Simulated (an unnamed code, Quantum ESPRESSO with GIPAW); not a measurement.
# From a shielding tensor to span, skew and asymmetry: 1H in BaH4Br2O2

A GIPAW calculation (PBEsol, plane-wave PAW, Quantum ESPRESSO with GIPAW in a patched development version; no macroscopic shape term) gives this shielding tensor, in ppm and Cartesian axes, for one H site of BaH4Br2O2 (atom 15; bound to O; site symmetry 1):

```
     22.647      -10.568        0.378
    -12.038       15.326        1.642
     -0.224        2.274        8.117
```

The cell is the C2/c form of a database entry, atoms relaxed, static and at 0 K, with no spin-orbit coupling beside its heavy atoms.

To turn shieldings into shifts, lines fitted to measured solids are used. 1H: δ = (29.71 − σ) / 1.204, zero at TMS, fitted to 11 measured values, from Ca(BH4)2, Ca(OH)2, CsH2PO4, LiBH4, LiH, MgH2, NaH, NaOH and NH4H2PO4, with a scatter of 0.61 ppm r.m.s., with σ taken with the shape term of a sphere (9.3 ppm here). Kinds of site that fitted badly were split off after the misses were seen, so the scatter is that of the points kept.

**Task.** Find the isotropic shielding, the principal values, span and skew, and the reduced anisotropy and asymmetry, and turn them into shifts.

1. The isotropic value is a third of the trace: (22.647 + 15.326 + 8.117) / 3 = 15.36 ppm.

2. Line positions depend to first order on the symmetric part alone, (σ + σᵀ)/2. The antisymmetric part, at most 0.74 ppm here, drops out. Less the isotropic value, the symmetric part is

```
      7.284      -11.303        0.077
    -11.303       -0.037        1.958
      0.077        1.958       -7.246
```

3. For this traceless matrix D, let p = tr(D²)/6 = 61.46 and q = det(D)/2 = 448.2. With φ = arccos(q / p^(3/2)) / 3 = 7.18°, the eigenvalues are 2√p cos(φ + 120°·m): 15.56, -6.08 and -9.47. So σ11 = 5.89, σ22 = 9.28 and σ33 = 30.92 ppm.

4. Span Ω = σ33 − σ11 = 25.03 ppm. Skew κ = 3(σ_iso − σ22)/Ω = 0.73.

5. In the Haeberlen order, zz is the value farthest from σ_iso (30.92), yy the nearest (9.28). The reduced anisotropy is σ_zz − σ_iso = 15.56 ppm and η = (σ_yy − σ_xx)/(σ_zz − σ_iso) = 0.22.

6. On the shift scale δ = (29.71 − σ − 9.31) / 1.204: δ_iso = 4.18 ppm, δ11 = 12.05, δ22 = 9.23, δ33 = -8.74 ppm. From the shielding alone, a static powder pattern of a rigid site has its edges at δ11 and δ33 and its peak at δ22; dipolar couplings among these abundant spins would blur it. The line's scatter, 0.61 ppm, is the least error to expect on δ_iso. The slope was fitted to isotropic values, so its use on principal values is an assumption. The sphere's term is a rough estimate taken as isotropic; its anisotropy can move the principal values by a few ppm, most in hexagonal and trigonal cells, where this build's susceptibility is unreliable.

Wall times in the study that this comes from, which may hold more runs than are used here (PBEsol, BaH4Br2O2, 18 atoms, k-mesh 3×3×3, cutoff 65 Ry), all on 8 MPI ranks of Arm Neoverse V1, shared host:

| program | run | wall time |
| --- | --- | --- |
| Quantum ESPRESSO | SCF | 2 min |
| Quantum ESPRESSO's gipaw.x | NMR shieldings | 25 min |

Each time is that of one step. Some steps read the files of earlier runs, which need not all be listed here.

[Banner, clock, file and message-heading lines were taken out of the pw.x and gipaw.x logs.]

[Logs are printed without paths, hosts, clocks, repeated set-up lines and the standing remarks that a program may print on its own settings, such as how far it seeks lower states.]

[Hosts, paths, dates, database ids (printed as entryN), source tags and the programs' standing remarks are cut or masked in the printed files.]

[This study's Quantum ESPRESSO runs used a patched development version (8.0dev).]
